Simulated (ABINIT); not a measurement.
# Au (Gold): phonons and their coupling to the electrons, part 2 of 5

Aim: phonons of metallic Au (Gold) and how strongly they couple to the electrons.

ABINIT 10.8.3; DFT PBE, scalar-relativistic, plane waves, PseudoDojo norm-conserving pseudopotentials.

So far. Step 3 (Relaxation): The volume changes by +6.4 % in this run and stands +6.4 % from the first cell. Step 4 (Ground state): The cell stands at -1.6 GPa: the relaxation ran with a smoothed and higher cutoff, and the difference is a stress of the finite basis. The relaxed cell has a = 4.155 Å (conventional setting).

The database entry behind the starting cell differs from later determinations by our own check (0.1 to 0.3 % short, probably kX units), so it need not match the best structure at ambient conditions.

## 5. Linear response at Γ

At q = 0 one unit cell holds all displacements. The response is solved for single atoms along the cell's directions, and symmetry skips those that follow from others. The crystal is treated as a metal, which screens a static field, so no field response is asked.

dfpt_gamma.abi reads:

```

# common to the responses
getwfk_filepath "gso_WFK"
kptopt 2
nqpt 1
qpt 0.0 0.0 0.0
asr 0
chneut 0

# displacements
rfphon 1
rfatpol 1 1
rfdir 1 1 1
tolvrs 1.0d-10
prtwf 0
prtpot 1

# basis, mesh and filling
ecut 32.0
ngkpt 12 12 12
nshiftk 1
shiftk 0.0 0.0 0.0
istwfk *1
occopt 7
tsmear 0.01
nband 16
nstep 100
diemac 1000000.0
prtebands 0
prtgsr 0

# cell and atoms
acell 3*1.0 Angstrom
rprim 
    0.0 2.07764838 2.07764838
    2.07764838 0.0 2.07764838
    2.07764838 2.07764838 0.0
ntypat 1
znucl 79
natom 1
typat 1
xred 
    0.0 0.0 0.0
pp_dirpath "./pseudo"
pseudos "Au.upf"
```

The run is started by

```bash
$ OMP_NUM_THREADS=1 mpirun -n 4 abinit dfpt_gamma.abi > dfpt_gamma.log
```

Numbers of over 12 decimals in the logs are rounded to 6 here.

dfpt_gamma.abo, the main output file:

```text
[banners, grids, parts of the stress and lines that vanish by symmetry left out]
- input  file    -> dfpt_gamma.abi
- output file    -> dfpt_gamma.abo
- root for input  files -> dfpt_gammai
- root for output files -> dfpt_gammao

 Symmetries : space group Fm -3 m (#225); Bravais cF (face-center cubic)
================================================================================
 Values of the parameters that define the memory need of the present run (RF).
     intxc =       0      iscf =       7    lmnmax =       7     lnmax =       7
     mgfft =      30  mpssoang =       4    mqgrid =    3001     natom =       1
  nloc_mem =       1    nspden =       1   nspinor =       1    nsppol =       1
      nsym =      48    n1xccc =    2501    ntypat =       1    occopt =       7
   xclevel =       2
-    mband =          16        mffmem =           1         mkmem =         217
-   mkqmem =         217        mk1mem =         217           mpw =        1063
      nfft =       27000          nkpt =         868
- my_mband =          16
================================================================================
================================================================================

--------------------------------------------------------------------------------
------------- Echo of variables that govern the present computation ------------
--------------------------------------------------------------------------------
-
- outvars: echo of selected default values
-   iomode0 =  0 , fftalg0 =312 , wfoptalg0 =  0
-
- outvars: echo of global parameters not present in the input file
-  max_nthreads =    1
-
 -outvars: echo values of preprocessed input variables --------
            acell      1.8897261259E+00  1.8897261259E+00  1.8897261259E+00 Bohr
              amu      1.96966540E+02
              asr           0
           chneut           0
             ecut      3.20000000E+01 Hartree
-          fftalg         312
           istwfk        1    0    0    0    0    0    1    0    0    0
                         0    0    0    0    0    0    0    0    0    0
                         0    0    0    0    0    0    0    0    0    0
                         0    0    0    0    0    0    0    0    0    0
                         0    0    0    0    0    0    0    0    0    0
                       outvar_i_n : Printing only first  50 k-points.
              ixc     -101130
              kpt      0.00000000E+00  0.00000000E+00  0.00000000E+00
                       8.33333333E-02  0.00000000E+00  0.00000000E+00
                       1.66666667E-01  0.00000000E+00  0.00000000E+00
                       2.50000000E-01  0.00000000E+00  0.00000000E+00
                       [...]
                       outvar_i_n : Printing only first  50 k-points.
           kptopt           2
         kptrlatt       12    0    0      0   12    0      0    0   12
          kptrlen      6.66295931E+01
P           mkmem         217
P          mkqmem         217
P          mk1mem         217
            natom           1
            nband          16
           nbdbuf           2
            ngfft          30      30      30
             nkpt         868
             nqpt           1
            nstep         100
             nsym          48
           ntypat           1
              occ      2.000000  2.000000  2.000000  2.000000  2.000000  2.000000
                       2.000000  2.000000  2.000000  1.000000  0.000000  0.000000
                       0.000000  0.000000  0.000000  0.000000
                       2.000000  2.000000  2.000000  2.000000  2.000000  2.000000
                       [...]
                       prtocc : prtvol=0, do not print more k-points.
           occopt           7
        optdriver           1
        prtebands           0
           prtgsr           0
           prtpot           1
            prtwf           0
           rfphon           1
            rprim      0.0000000000E+00  2.0776483800E+00  2.0776483800E+00
                       2.0776483800E+00  0.0000000000E+00  2.0776483800E+00
                       2.0776483800E+00  2.0776483800E+00  0.0000000000E+00
          spgroup         225
           symrel      1  0  0   0  1  0   0  0  1      -1  0  0   0 -1  0   0  0 -1
                       0 -1  1   0 -1  0   1 -1  0       0  1 -1   0  1  0  -1  1  0
                      -1  0  0  -1  0  1  -1  1  0       1  0  0   1  0 -1   1 -1  0
                       0  1 -1   1  0 -1   0  0 -1       0 -1  1  -1  0  1   0  0  1
                       [...]
           tolvrs      1.00000000E-10
            typat      1
              wtk        0.00058    0.00116    0.00116    0.00116    0.00116    0.00116
                         0.00058    0.00116    0.00116    0.00116    0.00116    0.00116
                         0.00116    0.00116    0.00116    0.00116    0.00116    0.00116
                         0.00116    0.00116    0.00116    0.00116    0.00116    0.00116
                       [...]
                       outvars : Printing only first  50 k-points.
            znucl       79.00000

================================================================================

 chkinp: Checking input parameters for consistency.

================================================================================
== DATASET  1 ==================================================================
-   mpi_nproc: 4, omp_nthreads: 1 (-1 if OMP is not activated)

--- !DatasetInfo
iteration_state: {dtset: 1, }
dimensions: {natom: 1, nkpt: 868, mband: 16, nsppol: 1, nspinor: 1, nspden: 1, mpw: 1063, }
cutoff_energies: {ecut:  32.0, pawecutdg:  -1.0, }
electrons: {nelect:   1.90000000E+01, charge:   0.00000000E+00, occopt:   7.00000000E+00, tsmear:   1.00000000E-02, }
meta: {optdriver: 1, rfphon: 1, }
...

 mkfilename: getwfk from: gso_WFK

 Real(R)+Recip(G) space primitive vectors, cartesian coordinates (Bohr,Bohr^-1):
 R(1)=  0.0000000  3.9261864  3.9261864  G(1)= -0.1273500  0.1273500  0.1273500
 R(2)=  3.9261864  0.0000000  3.9261864  G(2)=  0.1273500 -0.1273500  0.1273500
 R(3)=  3.9261864  3.9261864  0.0000000  G(3)=  0.1273500  0.1273500 -0.1273500
 Unit cell volume ucvol=  1.2104386E+02 bohr^3
 Angles (23,13,12)=  6.00000000E+01  6.00000000E+01  6.00000000E+01 degrees
 setup1 : take into account q-point for computing boxcut.

 getcut: wavevector=  0.0000  0.0000  0.0000  ngfft=  30  30  30
         ecut(hartree)=     32.000   => boxcut(ratio)=   2.12411

--- Pseudopotential description ------------------------------------------------
- pspini: atom type   1  psp file is ./pseudo/Au.upf

   6.12448423E+02                                ecore*ucvol(ha*bohr**3)
--------------------------------------------------------------------------------

 ==>  initialize data related to q vector <==

 The list of irreducible perturbations for this q vector is:
    1)    idir= 1    ipert=   1

================================================================================

 The perturbation idir=   2  ipert=   1 is
 symmetric of a previously calculated perturbation.
 So, its SCF calculation is not needed.

 The perturbation idir=   3  ipert=   1 is
 symmetric of a previously calculated perturbation.
 So, its SCF calculation is not needed.

--------------------------------------------------------------------------------
 Perturbation wavevector (in red.coord.)   0.000000  0.000000  0.000000
 Perturbation : displacement of atom   1   along direction   1
 Found     4 symmetries that leave the perturbation invariant.
 symkpt : the number of k-points, thanks to the symmetries,
 is reduced to   280 .

--------------------------------------------------------------------------------

--------------------------------------------------------------------------------

 dfpt_looppert : total number of electrons, from k and k+q
  fully or partially occupied states are    1.900000E+01 and    1.900000E+01.
 Initialisation of the first-order wave-functions :
  ireadwf=   0

--- !BeginCycle
iteration_state: {dtset: 1, }
solver: {iscf: 7, nstep: 100, nline: 4, wfoptalg: 0, }
tolerances: {tolvrs: 1.00E-10, }
...

     iter   2DEtotal(Ha)        deltaE(Ha) residm    vres2
-ETOT  1  0.989720     -3.872E+03 8.876E+00 4.669E+02
 ETOT  2  2.24916323287516E-02 -9.672E-01 6.153E-02 4.585E+01
 ETOT  3  1.42837438136212E-03 -2.106E-02 8.951E-05 2.862E-01
 ETOT  4  1.30007356904116E-03 -1.283E-04 4.464E-06 1.297E-02
 ETOT  5  1.29534936615983E-03 -4.724E-06 6.623E-08 2.390E-04
 ETOT  6  1.29527713636435E-03 -7.223E-08 8.037E-09 4.055E-06
 ETOT  7  1.29527644105565E-03 -6.953E-10 2.090E-10 3.544E-07
 ETOT  8  1.29527617002623E-03 -2.710E-10 1.426E-11 2.412E-08
 ETOT  9  1.29527622141268E-03  5.139E-11 5.027E-13 2.325E-12

 At SCF step    9       vres2   =  2.32E-12 < tolvrs=  1.00E-10 =>converged.
================================================================================

 ----iterations are completed or convergence reached----

 Mean square residual over all n,k,spin=   22.421E-16; max=  50.266E-14

 Thirteen components of 2nd-order total energy (hartree) are
 1,2,3: 0th-order hamiltonian combined with 1st-order wavefunctions
     kin0=   3.67018210E+03 eigvalue=   1.30111977E+02  local=  -2.05814437E+03
 4,5,6: 1st-order hamiltonian combined with 1st and 0th-order wfs
 loc psp =  -5.56432363E+03  Hartree=   1.41548973E+03     xc=  -2.29981606E+02
 note that "loc psp" includes a xc core correction that could be resolved
 7,8,9: eventually, occupation + non-local contributions
    edocc=   2.80037190E+02     enl0=   6.64975222E+02   enl1=  -2.18101685E+03
 1-9 gives the relaxation energy (to be shifted if some occ is /=2.0)
   erelax=  -3.87267024E+03
 10,11,12 Non-relaxation  contributions : frozen-wavefunctions and Ewald
 fr.local=   2.75400874E+03 fr.nonlo=   1.09050927E+03  Ewald=   0.00000000E+00
 13,14 Frozen wf xc core corrections (1) and (2)
 frxc 1  =  -3.83948795E+02  frxc 2 =   4.12102318E+02
 Resulting in :
 2DEtotal=    0.1295276221E-02 Ha. Also 2DEtotal=    0.352462615561E-01 eV
    (2DErelax=   -3.8726702387E+03 Ha. 2DEnonrelax=    3.8726715339E+03 Ha)
    (  non-var. 2DEtotal :    1.2949782750E-03 Ha)

================================================================================

 ---- first-order wavefunction calculations are completed ----

 ==> Compute Derivative Database <==

  2nd-order matrix (non-cartesian coordinates, masses not included,
   asr not included )
     j1       j2             matrix element
  dir pert dir pert     real part     imaginary part

   1    1   1    1         0.0012949784         0.0000000000
   1    1   2    1         0.0006474892         0.0000000000
   1    1   3    1         0.0006474892         0.0000000000
   1    1   2    3         0.0000000000         0.0000000000
   1    1   3    3         0.0000000000         0.0000000000

   2    1   1    1         0.0006474892         0.0000000000
   2    1   2    1         0.0012949784         0.0000000000
   2    1   3    1         0.0006474892         0.0000000000
   2    1   1    3         0.0000000000         0.0000000000
   2    1   3    3         0.0000000000         0.0000000000

   3    1   1    1         0.0006474892         0.0000000000
   3    1   2    1         0.0006474892         0.0000000000
   3    1   3    1         0.0012949784         0.0000000000
   3    1   1    3         0.0000000000         0.0000000000
   3    1   2    3         0.0000000000         0.0000000000

   1    3   2    1         0.0000000000         0.0000000000
   1    3   3    1         0.0000000000         0.0000000000

   2    3   1    1         0.0000000000         0.0000000000
   2    3   3    1         0.0000000000         0.0000000000

   3    3   1    1         0.0000000000         0.0000000000
   3    3   2    1         0.0000000000         0.0000000000

  Dynamical matrix, in cartesian coordinates,
   if specified in the inputs, asr has been imposed
     j1       j2             matrix element
  dir pert dir pert     real part    imaginary part

   1    1   1    1         0.0000420040         0.0000000000
   1    1   2    1        -0.0000000000         0.0000000000
   1    1   3    1        -0.0000000000         0.0000000000

   2    1   1    1        -0.0000000000         0.0000000000
   2    1   2    1         0.0000420040         0.0000000000
   2    1   3    1        -0.0000000000         0.0000000000

   3    1   1    1        -0.0000000000         0.0000000000
   3    1   2    1         0.0000000000         0.0000000000
   3    1   3    1         0.0000420040         0.0000000000

  Phonon wavevector (reduced coordinates) :  0.00000  0.00000  0.00000
 Phonon energies in Hartree :
   1.081606E-05  1.081606E-05  1.081606E-05
 Phonon frequencies in cm-1    :
-  2.373851E+00  2.373851E+00  2.373851E+00

== END DATASET(S) ==============================================================
================================================================================

 -outvars: echo values of variables after computation
            acell      1.8897261259E+00  1.8897261259E+00  1.8897261259E+00 Bohr
           etotal      1.2952762214E-03
            fcart      0.0000000000E+00  0.0000000000E+00  0.0000000000E+00
           strten      0.0000000000E+00  0.0000000000E+00  0.0000000000E+00
================================================================================
```

It took 44 s on 4 MPI ranks of Arm Neoverse V1, shared host; 2.9 min of CPU time.

With one atom there are acoustic modes alone, which should vanish; they come out at 2.37 cm⁻¹ in size, the error that the sum rule removes later.

(Part 2 of 5 ends here.)

[Host names and launcher messages were left out of these logs when they were recorded.]

[Logs are printed without paths, hosts, clocks, repeated set-up lines and the standing remarks that a program may print on its own settings, such as how far it seeks lower states.]

[Hosts, paths, dates, database ids (printed as entryN), source tags and the programs' standing remarks are cut or masked in the printed files.]
